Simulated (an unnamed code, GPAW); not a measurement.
# Accuracy in the optics of SrCoS3 (model structure)

Settings are changed, step by step, from a base run on SrCoS3 (model structure). The cell was made here by substitution or stacking, whether or not such a phase is known. It was built so: All O replaced by S in the Pm-3m structure of SrCoO3. The cell is first relaxed with the unnamed code.

Method: DFT, LDA, plane-wave PAW (GPAW data sets), scalar-relativistic, RPA, optical limit, in GPAW 26.7.0.

## Step 1: Set-up

It takes space group Pm-3m (No. 221, cubic). The conventional cell has a = 4.606 Å, b = 4.606 Å, c = 4.606 Å, α = 90.00°, β = 90.00°, γ = 90.00°. Nearest to Sr lie 12 S at 3.26 Å. Co has 6 S at 2.30 Å nearest. S has 2 Co at 2.30 Å and 4 Sr at 3.26 Å nearest. All O replaced by S in the Pm-3m structure of SrCoO3. Farther neighbours and most contacts between anions are not listed.

## Step 2: Relaxation

Spectra hang on bond lengths, so the cell is first brought to its minimum.

This step: DFT, LDA, plane-wave PAW, default files, scalar-relativistic, relaxation (unnamed code).

Input file input.yaml:

```yaml
crystal:
  lattice:
    - [4.60574618, 0.0, 0.0]
    - [0.0, 4.60574618, 0.0]
    - [0.0, 0.0, 4.60574618]
  atoms:
    - { symbol: Sr, position: [0.0, 0.0, 0.0] }
    - { symbol: Co, position: [0.5, 0.5, 0.5], spin: 2.0 }
    - { symbol: S, position: [0.5, 0.0, 0.5] }
    - { symbol: S, position: [0.0, 0.5, 0.5] }
    - { symbol: S, position: [0.5, 0.5, 0.0] }
magnetization:
  spin_polarized: true
kpoints:
  mp_grid: { grid: [5, 5, 5] }
scf:
  occupations: { method: fermi_dirac, width: 0.05 }
hamiltonian:
  xc: lda
output:
  forces: true
  stress: true
relax:
  f_tol: 0.02
  max_steps: 50
  cell: {}
```

On the command line:

```bash
dft run input.yaml --threads 1 --pin off --max-ram 4096MiB --backend cpu --events-out ev --progress --plain --runs-dir out
```

Numbers of over 12 decimals in the logs are rounded to 6 here.

The program printed:

```text
Engine: dft, aarch64-unknown-linux-gnu
Pseudopotentials: kind: paw
Pseudopotential: Sr, paw, valence charge 10, recommended cutoff 420 eV (normal), Sr.paw
Pseudopotential: Co, paw, valence charge 17, recommended cutoff 420 eV (normal), Co.paw
Pseudopotential: S, paw, valence charge 6, recommended cutoff 420 eV (normal), S.paw
Functional definition: SPW92
[...]
cell:  # Å, volume = 89.6679 Å³
    - [4.475885, 0, 0]
    - [0, 4.475885, 0.0]
    - [0, 0.0, 4.475885]
  atoms:
    - { symbol: Sr, position: [0, 0, 0] }
    - { symbol: Co, position: [0.5, 0.500000, 0.500000] }
    - { symbol: S, position: [0.5, 0, 0.500000] }
    - { symbol: S, position: [0, 0.500000, 0.500000] }
    - { symbol: S, position: [0.5, 0.500000, 0] }
[key lines of the parts left out:]
SCF converged after 11 iterations
Magnetization: 1.6311 μB (23.3156 up, 21.6844 down)
Free energy (F): -11119.758473 eV
Fermi energy:    9.511838 eV
P = ⅓ Tr σ = -0.0321 GPa (-0.321 kbar)
```

Elapsed: 19 s, on 1 thread of Arm Neoverse V2, shared host; peak memory 0.37 GiB.

The steps of the relaxation:

| step | energy less that of the first step (eV) | largest force component (eV/Å) | pressure (GPa) | volume (Å³) |
| --- | --- | --- | --- | --- |
| 1 | 0.0000 | 0.0000 | -6.49 | 97.70 |
| 2 | -0.1646 | 0.0000 | -2.01 | 91.74 |
| 3 | -0.1781 | 0.0000 | 0.36 | 89.30 |
| 4 | -0.1784 | 0.0000 | -0.01 | 89.67 |
| 5* | -0.1772 | 0.0000 | -0.03 | 89.67 |

Relaxation steps marked * repeat the geometry before them on a plane-wave basis chosen anew for their cell, so energy and pressure can jump there.

Forces are held to the 48 operations that the run works with; a distortion that breaks them can't arise in this run.

| conventional cell, symmetrised | before | after | change |
| --- | --- | --- | --- |
| a (Å) | 4.606 | 4.476 | -2.8 % |
| b (Å) | 4.606 | 4.476 | -2.8 % |
| c (Å) | 4.606 | 4.476 | -2.8 % |
| volume (Å³/atom) | 19.54 | 17.93 | -8.2 % |

The relaxed structure:

```cif
data_structure
_symmetry_space_group_name_H-M 'P 1'
_symmetry_Int_Tables_number 1
_cell_length_a 4.4759
_cell_length_b 4.4759
_cell_length_c 4.4759
_cell_angle_alpha 90.000
_cell_angle_beta 90.000
_cell_angle_gamma 90.000
_cell_volume 89.67
loop_
_atom_site_label
_atom_site_type_symbol
_atom_site_fract_x
_atom_site_fract_y
_atom_site_fract_z
_atom_site_occupancy
Sr1 Sr 0.00000 0.00000 0.00000 1
Co2 Co 0.50000 0.50000 0.50000 1
S3 S 0.50000 0.00000 0.50000 1
S4 S 0.00000 0.50000 0.50000 1
S5 S 0.50000 0.50000 0.00000 1
```

The relaxation ends with a pressure of -0.03 GPa.

## Step 3: Ground state

The self-consistent density comes first; it also tells whether there is a gap, which decides the occupations and the need for a Drude term.

This step: DFT, LDA, plane-wave PAW (GPAW data sets), scalar-relativistic, ground state (GPAW 26.7.0).

Input file gs.py:

```python
from ase import Atoms
from ase.dft.bandgap import bandgap
from gpaw import GPAW, PW, FermiDirac

atoms = Atoms(['Sr', 'Co', 'S', 'S', 'S'],
              cell=[[4.475885009900, 0.000000000000, 0.000000000000],
                    [0.000000000000, 4.475885009900, 0.000000000000],
                    [0.000000000000, 0.000000000000, 4.475885009900]],
              scaled_positions=[[1.000000000000, 0.000000000000, 0.000000000000],
                                [0.500000000000, 0.500000000000, 0.500000000000],
                                [0.500000000000, 1.000000000000, 0.500000000000],
                                [0.000000000000, 0.500000000000, 0.500000000000],
                                [0.500000000000, 0.500000000000, 1.000000000000]],
              pbc=[True, True, True])
atoms.set_initial_magnetic_moments([0.0, 2.0, 0.0, 0.0, 0.0])
atoms.calc = GPAW(mode=PW(450), xc='LDA', kpts={'size': (5, 5, 5), 'gamma': True},
                  occupations=FermiDirac(0.05), maxiter=150, txt='gs.txt')
print('energy (eV)', atoms.get_potential_energy())
print('Fermi level (eV)', atoms.calc.get_fermi_level())
print('valence electrons', atoms.calc.get_number_of_electrons())
print('gap (eV)', bandgap(atoms.calc, output=None)[0])
print('direct gap (eV)', bandgap(atoms.calc, direct=True, output=None)[0])
print('moments', atoms.get_magnetic_moments().round(3).tolist())
atoms.calc.write('gs.gpw')
```

On the command line:

```bash
OMP_NUM_THREADS=1 python gs.py
```

The program printed:

```text
__  _  _
 | _ |_)|_||  |
 |__||  | ||/\| - 26.7.0

Versions:
  Python: 3.12.14
  ASE:    3.29.0
  Numpy:  2.5.5
  Scipy:  1.18.1
  Libxc:  7.0.0

Input parameters:
  mode=PW(ecut=450.000000),
  kpts=MonkhorstPack(size=(5, 5, 5), gamma=True),
  maxiter=150,
  occupations=Occupations(name='fermi-dirac', width=0.05, fixmagmom=False),
  xc=XC(name='LDA')

Diagonalizing LCAO Hamiltonian
Converting LCAO to pw mode
[...]
|         13 |         5.729 |     1.000 |         5.985 |     1.000 |
[...]
|         24 |        11.299 |     0.000 |        11.450 |     0.000 |
|         25 |        13.399 |     0.000 |        11.450 |     0.000 |

No gap
No difference between direct/indirect transitions

--- standard output ---
energy (eV) -29.223897
Fermi level (eV) 7.159288
valence electrons 37.0
gap (eV) 0.0
direct gap (eV) 0.0
moments [0.01, 0.881, 0.137, 0.137, 0.137]
[key lines of the parts left out:]
Converged in 13 steps
Free energy:     -29.253866
dipole moment: (-31.872927, -31.872927, -31.872927)  # |e|*Ang
```

Numbers from this step:

| Property | Result |
| --- | --- |
| energy | -29.22 eV |
| Fermi energy | 7.159 eV |
| electrons | 37 |
| site moments | 0.01, 0.881, 0.137, 0.137, 0.137 μB |

There are states at the Fermi level within the smearing, so the occupations stay smeared and the carriers get a Drude term.

## Step 4: Bands for the response

At the fixed density, many empty bands are solved on the mesh of the response, since the spectrum sums over them.

This step: DFT, LDA, plane-wave PAW (GPAW data sets), scalar-relativistic, bands at fixed density (GPAW 26.7.0).

Input file nscf.py:

```python
from ase.dft.bandgap import bandgap
from gpaw import GPAW, FermiDirac

calc = GPAW('gs.gpw').fixed_density(kpts={'size': (8, 8, 8), 'gamma': True}, nbands=56, convergence={'bands': 50},
                                    occupations=FermiDirac(0.05), txt='nscf.txt')
print('gap (eV)', bandgap(calc, output=None)[0])
print('direct gap (eV)', bandgap(calc, direct=True, output=None)[0])
print('top band over the Fermi level (eV)', min(calc.get_eigenvalues(kpt=k)[49] for k in range(len(calc.get_ibz_k_points()))) - calc.get_fermi_level())
calc.write('full.gpw', mode='all')
```

On the command line:

```bash
OMP_NUM_THREADS=1 python nscf.py
```

The program printed:

```text
Diagonalizing LCAO Hamiltonian
Converting LCAO to pw mode
convergence criteria:
- Maximum integral of absolute [eigenst]ate change: 4e-08 eV^2 / valence electron
maximum number of iterations: 150

SCF iterations
|iter     |      energy | eigst |  dens |  magmom |
|iter:   1||             | +3.30 |       |  +1.6357|
|iter:   2||             | +2.13 |       |  +1.6357|
|iter:   3||             | +1.23 |       |  +1.6357|
[...]
|iter:  18||             | -7.08 |       |  +1.6357|
|iter:  19||             | -7.29 |       |  +1.6357|
|iter:  20||             | -7.51c|       |  +1.6357|
SCF steps: 20
  __  _  _
 | _ |_)|_||  |
 |__||  | ||/\| - 26.7.0

Versions:
  Python: 3.12.14
  ASE:    3.29.0
  Numpy:  2.5.5
  Scipy:  1.18.1
  Libxc:  7.0.0

Input parameters:
  mode=PW(ecut=450.000000),
  convergence={'bands': 50},
  gpts=array([24, 24, 24]),
  kpts=MonkhorstPack(size=(8, 8, 8), gamma=True),
  maxiter=150,
  nbands=56,
  occupations=Occupations(name='fermi-dirac', width=0.05, fixmagmom=False),
  parallel={},
  xc=XC(name='LDA')

--- standard output ---
gap (eV) 0.0
direct gap (eV) 0.0
top band over the Fermi level (eV) 19.356952
```

## Step 5: Dielectric function, RPA

Local fields let the induced charge screen the field inside the cell, which as a rule lowers ε, most along directions where the density is uneven.

This step: DFT, LDA, plane-wave PAW (GPAW data sets), scalar-relativistic, RPA, optical limit (GPAW 26.7.0).

Input file df.py:

```python
from gpaw.response.df import DielectricFunction

df = DielectricFunction('full.gpw', frequencies={'type': 'nonlinear', 'domega0': 0.03, 'omega2': 8},
                        ecut=80,
                        eta=0.15,
                        nbands=50,
                        rate=0.03,
                        txt='df.txt')
for direction in ['x']:
    df.get_dielectric_function(xc='RPA', direction=direction, filename=f'df_{direction}.csv')
```

On the command line:

```bash
OMP_NUM_THREADS=1 python df.py
```

The program printed:

```text
Using integrator: PointIntegrator
NonLinearFrequencyDescriptor(from 0.000 to 56.140 eV, 480 points)
Nonperiodic BCs:  [False False False]
Using integrator: PointIntegrator
NonLinearFrequencyDescriptor(from 0.000 to 56.140 eV, 480 points)
Nonperiodic BCs:  [False False False]
Using integrator: PointIntegrator

Calculating chi0 body with:
    Ground state adapter containing:
    Number of spins: 2
    Number of kpoints: 512
    Number of irreducible kpoints: 35
    Number of completely occupied states: 13
    Number of partially occupied states: 21

[...]
Integral kind: spectral function wings

Calculating drude chi0 with:
    Number of frequency points:480
    Plasma frequency decay rate: 0.03 eV

    Ground state adapter containing:
    Number of spins: 2
    Number of kpoints: 512
    Number of irreducible kpoints: 35
    Number of completely occupied states: 13
    Number of partially occupied states: 21

Symmetries of q_c:
    Direct symmetries (Uq -> q): 48
    Indirect symmetries (TUq -> q): 0
In total 48 allowed symmetries.

35 groups of equivalent kpoints. 93.1640625% reduction.

Integral kind: intraband
Plasma frequency:
[[5.22+0.j 0.  +0.j 0.  +0.j]
 [0.  +0.j 5.22+0.j 0.  +0.j]
 [0.  +0.j 0.  +0.j 5.22+0.j]]
```

Sum at mesh points, not converged in k. The Im ε, E ∥ x by photon energy; read off at these points:

| photon energy (eV) | Im ε, E ∥ x |
| --- | --- |
| 0.50 | 76.3 |
| 1.00 | 25.1 |
| 1.50 | 10.2 |
| 2.00 | 6.36 |
| 2.50 | 4.64 |
| 3.00 | 3.35 |
| 3.50 | 2.68 |
| 4.00 | 2.57 |
| 4.50 | 3.82 |
| 5.00 | 5.36 |
| 5.42 | 6.31 |
| 5.50 | 6.19 |
| 6.00 | 4.32 |
| 6.50 | 4.11 |
| 7.00 | 3.24 |
| 7.50 | 3.22 |
| 8.00 | 2.96 |
| 8.50 | 3.37 |
| 9.00 | 4.45 |
| 9.09 | 4.58 |
| 9.50 | 3.99 |
| 10.00 | 3.82 |
| 10.50 | 3.32 |
| 11.00 | 2.80 |
| 11.50 | 2.57 |
| 12.00 | 2.14 |
| 12.50 | 1.72 |
| 13.00 | 1.43 |
| 13.50 | 1.25 |
| 14.00 | 1.12 |
| 14.50 | 1.08 |
| 15.00 | 1.07 |
| 15.50 | 1.10 |
| 16.00 | 1.07 |
| 16.50 | 1.12 |
| 17.00 | 0.977 |
| 17.50 | 0.983 |
| 18.00 | 0.970 |
| 18.50 | 0.875 |
| 19.00 | 0.785 |

## Step 6: Broadening, 0.3 eV

Only the lines' width or shape changes, not the transitions.

df.py, as its differences from that of step 5:

```diff
@@ -4,3 +4,3 @@
                         ecut=80,
-                        eta=0.15,
+                        eta=0.3,
                         nbands=50,
```

On the command line:

```bash
OMP_NUM_THREADS=1 python df.py
```

The program printed:

```text
Using integrator: PointIntegrator
NonLinearFrequencyDescriptor(from 0.000 to 56.140 eV, 480 points)
Nonperiodic BCs:  [False False False]
Using integrator: PointIntegrator
NonLinearFrequencyDescriptor(from 0.000 to 56.140 eV, 480 points)
Nonperiodic BCs:  [False False False]
Using integrator: PointIntegrator

Calculating chi0 body with:
    Ground state adapter containing:
    Number of spins: 2
    Number of kpoints: 512
    Number of irreducible kpoints: 35
    Number of completely occupied states: 13
    Number of partially occupied states: 21

[...]
Integral kind: spectral function wings

Calculating drude chi0 with:
    Number of frequency points:480
    Plasma frequency decay rate: 0.03 eV

    Ground state adapter containing:
    Number of spins: 2
    Number of kpoints: 512
    Number of irreducible kpoints: 35
    Number of completely occupied states: 13
    Number of partially occupied states: 21

Symmetries of q_c:
    Direct symmetries (Uq -> q): 48
    Indirect symmetries (TUq -> q): 0
In total 48 allowed symmetries.

35 groups of equivalent kpoints. 93.1640625% reduction.

Integral kind: intraband
Plasma frequency:
[[5.22+0.j 0.  +0.j 0.  +0.j]
 [0.  +0.j 5.22+0.j 0.  +0.j]
 [0.  +0.j 0.  +0.j 5.22+0.j]]
```

The runs together. Table of Im ε by photon energy; read off at these points:

| photon energy (eV) | base run | broadening, 0.3 eV |
| --- | --- | --- |
| 0.50 | 76.3 | 65.6 |
| 1.00 | 25.1 | 24.5 |
| 1.50 | 10.2 | 11.3 |
| 2.00 | 6.36 | 6.90 |
| 2.50 | 4.64 | 4.89 |
| 3.00 | 3.35 | 3.61 |
| 3.50 | 2.68 | 2.99 |
| 4.00 | 2.57 | 2.96 |
| 4.50 | 3.82 | 3.82 |
| 5.00 | 5.36 | 4.99 |
| 5.42 | 6.31 | 5.54 |
| 5.50 | 6.19 | 5.50 |
| 6.00 | 4.32 | 4.43 |
| 6.50 | 4.11 | 3.94 |
| 7.00 | 3.24 | 3.36 |
| 7.50 | 3.22 | 3.24 |
| 8.00 | 2.96 | 3.09 |
| 8.50 | 3.37 | 3.39 |
| 9.00 | 4.45 | 4.03 |
| 9.09 | 4.58 | 4.09 |
| 9.15 | 4.53 | 4.09 |
| 9.50 | 3.99 | 3.89 |
| 10.00 | 3.82 | 3.66 |
| 10.50 | 3.32 | 3.22 |
| 11.00 | 2.80 | 2.80 |
| 11.50 | 2.57 | 2.51 |
| 12.00 | 2.14 | 2.14 |
| 12.50 | 1.72 | 1.76 |
| 13.00 | 1.43 | 1.48 |
| 13.50 | 1.25 | 1.30 |
| 14.00 | 1.12 | 1.18 |
| 14.50 | 1.08 | 1.12 |
| 15.00 | 1.07 | 1.10 |
| 15.50 | 1.10 | 1.11 |
| 16.00 | 1.07 | 1.09 |
| 16.50 | 1.12 | 1.09 |
| 17.00 | 0.977 | 1.01 |
| 17.50 | 0.983 | 0.984 |
| 18.00 | 0.970 | 0.951 |
| 18.50 | 0.875 | 0.875 |
| 19.00 | 0.785 | 0.797 |

The most distinct maxima of the Im ε (base run) lie at 5.42 and 9.09 eV, the highest at 5.42 eV. 

## Step 7: Local-field cutoff, 15 eV

Local fields come from the short-wavelength part of the response; the cutoff sets how many plane waves describe it.

df.py, as its differences from that of step 6:

```diff
@@ -3,4 +3,4 @@
 df = DielectricFunction('full.gpw', frequencies={'type': 'nonlinear', 'domega0': 0.03, 'omega2': 8},
-                        ecut=80,
-                        eta=0.3,
+                        ecut=15,
+                        eta=0.15,
                         nbands=50,
```

On the command line:

```bash
OMP_NUM_THREADS=1 python df.py
```

The program printed:

```text
Using integrator: PointIntegrator
NonLinearFrequencyDescriptor(from 0.000 to 56.140 eV, 480 points)
Nonperiodic BCs:  [False False False]
Using integrator: PointIntegrator
NonLinearFrequencyDescriptor(from 0.000 to 56.140 eV, 480 points)
Nonperiodic BCs:  [False False False]
Using integrator: PointIntegrator

Calculating chi0 body with:
    Ground state adapter containing:
    Number of spins: 2
    Number of kpoints: 512
    Number of irreducible kpoints: 35
    Number of completely occupied states: 13
    Number of partially occupied states: 21

[...]
Integral kind: spectral function wings

Calculating drude chi0 with:
    Number of frequency points:480
    Plasma frequency decay rate: 0.03 eV

    Ground state adapter containing:
    Number of spins: 2
    Number of kpoints: 512
    Number of irreducible kpoints: 35
    Number of completely occupied states: 13
    Number of partially occupied states: 21

Symmetries of q_c:
    Direct symmetries (Uq -> q): 48
    Indirect symmetries (TUq -> q): 0
In total 48 allowed symmetries.

35 groups of equivalent kpoints. 93.1640625% reduction.

Integral kind: intraband
Plasma frequency:
[[5.22+0.j 0.  +0.j 0.  +0.j]
 [0.  +0.j 5.22+0.j 0.  +0.j]
 [0.  +0.j 0.  +0.j 5.22+0.j]]
```

The local-field cutoff is low, so local fields may not be converged.

The Im ε has structure finer than the step of the table below, so its rows give means over 1 eV, whole bins alone (the curve runs from 0.305 to 19.3 eV). Peaks (eV: height): base run 5.4: 6.32, 9.1: 4.58; local-field cutoff, 15 eV 5.4: 7.44, 9.0: 5.58.

The runs together. The Im ε by photon energy; means over each step:

| photon energy (eV) | base run | local-field cutoff, 15 eV |
| --- | --- | --- |
| 1 | 29.2 | 29.0 |
| 2 | 6.62 | 6.43 |
| 3 | 3.35 | 3.35 |
| 4 | 2.86 | 3.15 |
| 5 | 5.19 | 6.10 |
| 6 | 4.77 | 5.37 |
| 7 | 3.39 | 3.82 |
| 8 | 3.12 | 3.69 |
| 9 | 4.01 | 4.92 |
| 10 | 3.75 | 4.44 |
| 11 | 2.86 | 3.33 |
| 12 | 2.15 | 2.47 |
| 13 | 1.43 | 1.50 |
| 14 | 1.15 | 1.20 |
| 15 | 1.09 | 1.09 |
| 16 | 1.10 | 1.03 |
| 17 | 1.02 | 1.03 |
| 18 | 0.944 | 1.03 |

[end of part 1 of 2]

[Machine, clock and banner lines and Python warnings are left out of the logs.]

[Logs are printed without paths, hosts, clocks, repeated set-up lines and the standing remarks that a program may print on its own settings, such as how far it seeks lower states.]

[Hosts, paths, dates, database ids (printed as entryN), source tags and the programs' standing remarks are cut or masked in the printed files.]
